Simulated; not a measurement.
# Charge state −1 of H_i (antibonding, by N) in GaN (F-43m), part 2 of 2

Aim: the structure, spin and electronic states of H_i (antibonding, by N) in GaN (F-43m) with charge −1. The model is a cell of 54 host atoms with 1 H put in.

Plane-wave PAW DFT, r2SCAN; relaxation and single points of a defect supercell at fixed charge in a uniform background.

So far: The starting structure; Relaxing the atoms, r2SCAN.

## 3. Single point on the relaxed structure

Level of this step: plane-wave PAW DFT, r2SCAN; single point of a charged defect supercell on the structure relaxed with r2SCAN; PAW set soft_1.

This run also reports how far each state near the gap is spread.

Input file qm1.point/input.yaml:

```yaml
crystal:
  checkpoint: "../qm1.relax.run"
  host: checkpoint
total_charge: -1
basis:
  ecutwfc: 500
  xc_grid: 2
hamiltonian:
  xc: r2scan
  pseudopotentials: { kind: paw, paw: { folder: soft_1 } }
kpoints:
  mp_grid: { grid: [2, 2, 2], shift: [0.5, 0.5, 0.5] }
scf:
  occupations: { method: fixed }
  max_iter: 80
output:
  forces: true
  eigenvalues: true
  charged_corrections:
    epsilon: 6.0
    static_epsilon: 10.56
    defect_position: [0.460735, 0.284462, 0.460735]
  eigenstates: { localisation: true }
  populations: true
  band_densities: [{ bands: [v1, v1] }, { bands: [c1, c1] }]
  write_density: true
  write_potential: true
  volumetric_format: npy
checkpoint:
  read: "../qm1.relax.run"
  write: "../qm1.point.run"
  compress: false
  write_wavefunctions: false
  write_every: 100000
```

Run with:

```console
$ dft run input.yaml --threads 4 --pin off --max-ram 15073MiB --backend cpu --events-out ev --progress --plain --runs-dir out
```

Numbers of over 12 decimals in the logs are rounded to 6 here.

Log:

```text
[...]
crystal.checkpoint: the structure is that of <dir>, a `relax` run, at its step 14: its result, under r2scan at a charge of -1 e; 55 atoms read, 0 with a starting moment; crystal.structure_sha256 for this input is
[...]
Crystal: 55 atoms, lattice volume = 614.353 Å³
Basis set: ecut = 500 eV, 15593 PW (Γ), exchange–correlation on 144×144×144 points (8 copies of the dense FFT grid, shifted against one another)
Bands: 299, of which v1, the nominal top of the filled ones, is band 244 counted from 1 (243 counted from 0)
Symmetry: 1 space group operations
[...]
k-points: 4 of 8 (time reversal used)
[...]
SCF iter   1: F=—  HF=-112762.189913 eV  |F-HF|=—  |Δ(HF+E_count)|=         —  Δρ=1.55e-6  dr2=1.56e-8  dr2_τ=2.30e-10  ethr=1.01e-11  ⟨swp⟩=3.0  Hψ=2938  notcnv=0
[...]
SCF iter   2: F=-112762.189913 eV  HF=-112762.189913 eV  |F-HF|=3.90e-9  |Δ(HF+E_count)|=   6.26e-9  Δρ=1.06e-6  dr2=7.60e-9  dr2_τ=1.06e-10  ethr=3.20e-12  ⟨swp⟩=6.5  Hψ=6094  notcnv=0
SCF 1 converged in 2 iterations: F = -112762.189913 eV  dr2 = 7.60e-9
[...]
SCF converged after 2 iterations
Free energy (F): -112762.189913 eV
[...]
Internal energy: -112762.189913 eV  (E = F + TS)
E sigma→0 (E₀):  -112762.189913 eV
Fermi energy:    12.228029 eV
[...]
--- Forces (eV/Å), atoms counted from 1 ---
  atom   1  Ga    -0.00137325    -0.00080365     0.00043033
  atom   2  N      0.00025763    -0.00026564     0.00110210
  [... 19 atoms left out ...]
  atom  22  N      0.00019676     0.00320289     0.00129380
  [... 1 atom left out ...]
  atom  24  N      0.00614953     0.00474579    -0.00552220
  [... 2 atoms left out ...]
  atom  27  Ga     0.00255151     0.00419401     0.00185122
  atom  28  N     -0.00875360     0.00096833     0.00034448
  atom  29  Ga    -0.00003426    -0.00037642    -0.00033382
  [... 9 atoms left out ...]
  atom  39  Ga     0.01101025     0.00121319    -0.00149025
  atom  40  N      0.00050888    -0.00265782    -0.00429440
  atom  41  Ga    -0.00203605    -0.00598894    -0.00041550
  [... 3 atoms left out ...]
  atom  45  Ga     0.00150775    -0.00119921    -0.00354128
  [... 9 atoms left out ...]
  atom  55  H      0.00119325    -0.00195466     0.00241052
  max |Σ_I F_I| component: 2.03e-3 eV/Å
--- Charged-cell corrections in eV (Makov–Payne, q = -1.000 e, ε = 6.000 of the electrons, 10.560 with the ions) ---
[...]
E_corr1          = +0.407697  (monopole, q²α_M/2εL)
  F Makov-Payne    = n/a  (the rows are of the electrons' constant alone; dft place-levels tells what screens the charge)
[...]
--- Band table (eV) ---
[...]
[... further k-points left out ...]
--- Löwdin populations: 55 sites ---
  site symbol       q [e]
     0     Ga     12.1778
     1      N      5.8183
  [... 19 atoms left out ...]
    21      N      5.8246
  [... 1 atom left out ...]
    23      N      5.8244
  [... 2 atoms left out ...]
    26     Ga     12.1925
    27      N      5.7723
    28     Ga     12.1946
  [... 9 atoms left out ...]
    38     Ga     12.1955
    39      N      5.8243
    40     Ga     12.1959
  [... 3 atoms left out ...]
    44     Ga     12.1949
  [... 9 atoms left out ...]
    54      H      0.7427
  spilling = 0.001720 (of n_electrons = 488.000000)
--- Band densities, each state counted as filled ---
  window                                       electrons  max residual (eV)  cut levels
  bands: [v1, v1]                               2.000000             3.5e-9           0
  bands: [c1, c1]                               2.000000             1.9e-5           0
```

The job ended after 56 s (4 threads of Arm Neoverse V1, shared host; peak memory 4.3 GiB; 3.7 min of CPU time).

From eigenstates.tsv, first k-point; energies on the run's zero. The participation number counts the atoms that a state is spread over, of 55; bands count from 0.

| spin | band | energy (eV) | occupation | participation | largest share on | share |
| --- | --- | --- | --- | --- | --- | --- |
| both | 238 | 8.813 | 2.00 | 25.1 | N24 | 0.09 |
| both | 239 | 8.979 | 2.00 | 32.1 | N40 | 0.06 |
| both | 240 | 8.993 | 2.00 | 22.2 | N22 | 0.14 |
| both | 241 | 9.313 | 2.00 | 35.2 | N54 | 0.04 |
| both | 242 | 9.420 | 2.00 | 30.0 | N32 | 0.06 |
| both | 243 | 11.855 | 2.00 | 14.6 | Ga33 | 0.22 |
| both | 244 | 12.709 | 0.00 | 24.8 | Ga33 | 0.16 |
| both | 245 | 13.832 | 0.00 | 43.9 | Ga27 | 0.06 |
| both | 246 | 14.003 | 0.00 | 42.7 | Ga33 | 0.06 |
| both | 247 | 14.137 | 0.00 | 51.0 | Ga1 | 0.03 |
| both | 248 | 14.182 | 0.00 | 47.4 | Ga5 | 0.03 |

Under r2SCAN at the first k-point of a 2×2×2 shifted mesh, the highest filled state is spread over 15 of 55 atoms, and the lowest empty one, 0.85 eV above it, is spread over 25 of 55 atoms.

Löwdin populations of the atoms near the centre, and their excess over far atoms of the same element, which can also hold differences between inequivalent host sites (the log counts sites from 0):

| atom | distance from the centre (Å) | electrons | excess |
| --- | --- | --- | --- |
| N28 | 0.24 | 5.772 | -0.044 |
| H55 | 0.77 | 0.743 | - |
| Ga45 | 1.93 | 12.195 | 0.013 |
| Ga29 | 1.94 | 12.195 | 0.013 |
| Ga27 | 1.94 | 12.192 | 0.011 |
| N40 | 2.46 | 5.824 | 0.007 |
| N24 | 2.46 | 5.824 | 0.008 |
| N22 | 2.46 | 5.825 | 0.008 |

Smooth density of the highest filled band in the ac plane at fractional y = 0.284, through the centre, with atoms of Ga and N within 0.45 Å of it.

Values in units of 1e-2 Å⁻³, 13 rows by 16 columns, each cell a mean:
```
0.2 0.1 0.1 0.0 0.1 0.1 0.2 0.2 0.2 0.1 0.1 0.1 0.1 0.1 0.2 0.2
0.1 0.1 0.0 0.0 0.0 0.0 0.1 0.1 0.2 0.1 0.1 0.0 0.0 0.0 0.1 0.1
0.1 0.0 0.0 0.0 0.1 0.1 0.0 0.0 0.1 0.1 0.1 0.0 0.0 0.0 0.0 0.1
0.0 0.0 0.0 0.1 0.1 0.4 0.1 0.0 0.0 0.0 0.1 0.0 0.0 0.0 0.0 0.1
0.1 0.0 0.0 0.0 0.1 0.2 0.1 0.1 0.0 0.0 0.1 0.0 0.1 0.1 0.1 0.1
0.1 0.0 0.0 0.0 0.1 0.2 0.4 0.3 0.1 0.0 0.0 0.0 0.1 0.1 0.1 0.1
0.1 0.0 0.0 0.0 0.1 0.2 0.9 1.2 0.6 0.1 0.1 0.0 0.0 0.1 0.2 0.2
0.2 0.1 0.0 0.0 0.1 0.1 0.4 0.9 0.9 0.2 0.1 0.1 0.0 0.0 0.1 0.2
0.1 0.1 0.0 0.0 0.1 0.4 0.2 0.2 0.3 0.1 0.2 0.5 0.1 0.0 0.1 0.1
0.1 0.1 0.1 0.0 0.1 0.1 0.1 0.1 0.1 0.1 0.1 0.1 0.1 0.1 0.0 0.1
0.0 0.0 0.0 0.0 0.0 0.0 0.0 0.0 0.0 0.0 0.0 0.0 0.0 0.0 0.0 0.0
0.0 0.0 0.0 0.0 0.1 0.1 0.1 0.0 0.0 0.0 0.0 0.0 0.0 0.0 0.1 0.1
0.1 0.1 0.0 0.0 0.1 0.1 0.1 0.2 0.1 0.1 0.1 0.0 0.1 0.1 0.2 0.1
```
Columns run along a (9.5 Å), rows up along c (9.5 Å). Atoms in or near the plane, at fractional coordinates: Ga at (0.00, 0.00), Ga at (0.00, 0.33), Ga at (0.00, 0.67), Ga at (0.33, 0.00), Ga at (0.33, 0.33), N at (0.45, 0.45), Ga at (0.33, 0.67), Ga at (0.66, 0.00), Ga at (0.67, 0.33), Ga at (0.66, 0.67).

Smooth density of the lowest empty band in the ac plane at fractional y = 0.284, through the centre, with atoms of Ga and N within 0.45 Å of it.

Values in units of 1e-2 Å⁻³, 13 rows by 16 columns, each cell a mean:
```
0.5 0.5 0.6 0.6 0.5 0.4 0.3 0.5 0.6 0.7 0.6 0.4 0.7 0.9 0.9 0.9
0.5 0.2 0.3 0.6 0.7 0.4 0.1 0.2 0.5 0.7 0.6 0.2 0.2 0.5 0.9 0.9
0.5 0.1 0.1 0.3 0.6 0.6 0.2 0.1 0.1 0.5 0.7 0.3 0.1 0.1 0.5 0.9
0.4 0.3 0.1 0.1 0.3 0.4 0.4 0.2 0.1 0.3 0.4 0.4 0.3 0.2 0.3 0.5
0.3 0.4 0.3 0.2 0.2 0.2 0.3 0.3 0.3 0.3 0.4 0.3 0.6 0.6 0.6 0.6
0.3 0.2 0.2 0.2 0.2 0.2 0.3 0.3 0.3 0.3 0.3 0.2 0.3 0.5 0.7 0.6
0.2 0.0 0.1 0.1 0.2 0.2 0.9 1.0 0.4 0.3 0.3 0.1 0.1 0.1 0.4 0.6
0.3 0.1 0.1 0.2 0.3 0.2 0.2 0.7 1.0 0.2 0.3 0.3 0.2 0.1 0.2 0.4
0.2 0.4 0.3 0.4 0.5 0.3 0.2 0.2 0.3 0.2 0.2 0.4 0.6 0.4 0.4 0.3
0.3 0.3 0.4 0.6 0.7 0.5 0.3 0.2 0.2 0.2 0.2 0.2 0.5 0.7 0.6 0.5
0.2 0.1 0.1 0.3 0.5 0.4 0.1 0.1 0.1 0.2 0.2 0.1 0.1 0.2 0.5 0.6
0.4 0.1 0.1 0.1 0.4 0.4 0.1 0.0 0.1 0.2 0.4 0.2 0.1 0.1 0.3 0.6
0.3 0.4 0.3 0.2 0.3 0.2 0.3 0.3 0.2 0.4 0.3 0.3 0.5 0.4 0.5 0.5
```
Columns run along a (9.5 Å), rows up along c (9.5 Å). Atoms in or near the plane, at fractional coordinates: Ga at (0.00, 0.00), Ga at (0.00, 0.33), Ga at (0.00, 0.67), Ga at (0.33, 0.00), Ga at (0.33, 0.33), N at (0.45, 0.45), Ga at (0.33, 0.67), Ga at (0.66, 0.00), Ga at (0.67, 0.33), Ga at (0.66, 0.67).

Valence density in the ac plane at fractional y = 0.284, through the centre, with atoms of Ga and N within 0.45 Å of it. It is the smooth field of the valence electrons, not physical close to the nuclei.

Ten steps, logarithmic in the rise over the least value, from '0' (0.1 e/Å³) to '9' (8.3 e/Å³), each cell a mean:
```
675310014675310014675310014
343210001343210001343210001
122210000122210000122210000
112211000112211000112211000
222222222222222122222222122
432222245432222234432222234
863222247863222247863222247
985211137985211137985211137
775310013665310014775310014
343210001344310001343210001
122210001345431000122210000
112211001356753100112211000
222222122357875322222222122
432222234446776444432222234
863222247754555446863222247
985211247985333336995311137
675310024775311123676310014
343210001343210001344310001
122210000122210000122210000
112211000112211000112211000
222222122222222122222222122
432222234432222234432222234
863222247863222247863222247
985211137985211137985211137
```
Columns run along a (9.5 Å), rows up along c (9.5 Å). Atoms in or near the plane, at fractional coordinates: Ga at (0.00, 0.00), Ga at (0.00, 0.33), Ga at (0.00, 0.67), Ga at (0.33, 0.00), Ga at (0.33, 0.33), N at (0.45, 0.45), Ga at (0.33, 0.67), Ga at (0.66, 0.00), Ga at (0.67, 0.33), Ga at (0.66, 0.67).

From the caveats of place-levels on the r2SCAN run of this state at a 2×2×2 shifted mesh, each cut to its opening words:

- charge −1: it parts from the run at its places by a charge that spreads by about 1.4 Å along one vector (1.3 Å or more is wide), by its potential at epsilon 6, taken for [...]
- charge −1: a band-filling correction moves a carrier to the host's band edge, which changes its energy by -0.967 eV

## 4. Results

```
charge                                                                 : −1
total moment                                                           : none, the run has no spin polarisation
energy gained in the first finished relaxation of this state as set up : 2.46 eV, from the start as set up
largest displacement from the places given at the start                : 0.80 Å
neighbours of H55                                                      : N 1.01, N 2.05, N 2.05, N 2.05, Ga 2.23, Ga 2.23, Ga 2.23 Å
highest filled state at the first k-point                              : spread over 15 of 55 atoms
lowest empty state at the first k-point                                : 0.85 eV above it, spread over 25 of 55 atoms
```

In words: At charge −1 the cell relaxes by 2.46 eV from its start (a figure that depends in part on that start) in its first finished relaxation; after the last one (r2SCAN) atoms stand up to 0.80 Å from the places given at the start; at the first k-point the highest filled state is spread over 15 of 55 atoms and the lowest empty one lies 0.85 eV above it. place-levels (r2SCAN) holds charge −1 at 0 μB (lowest) and 2 μB (0.47 eV over the lowest), and puts (0/−1) at 3.37 eV (with band filling) above the valence top, with a gap of 2.17 eV. The energy fell by 2.458 eV from the randomly displaced start; against the sites as typed, N28 ends farthest off, by 0.80 Å, once the mean shift is taken out. H55 ends 0.77 Å from where it was put, so the defect's name tells the start alone. Against a neutral run at the same places, place-levels reads the difference in charge as wide (1.39 Å where it is widest against the cell, wide from 1.35 Å); the carrier so read can be that of either run. Under r2SCAN at a 2×2×2 shifted mesh, the place-levels run that reads this state adds a band-filling term of -0.97 eV, which it does where it finds carriers beyond a band edge of the host. What this leaves open: r2SCAN makes the gap too small and tends to spread out bound carriers.

[Logs are printed without paths, hosts, clocks, repeated set-up lines and the standing remarks that a program may print on its own settings, such as how far it seeks lower states.]

[Hosts, paths, dates, database ids (printed as entryN), source tags and the programs' standing remarks are cut or masked in the printed files.]

[A defect's name tells the site on which it was built; relaxed atoms can leave that site.]

[For some hosts the program warned that the k-mesh of the response run may be too coarse for force constants and the static dielectric constant; such warnings are not shown here.]
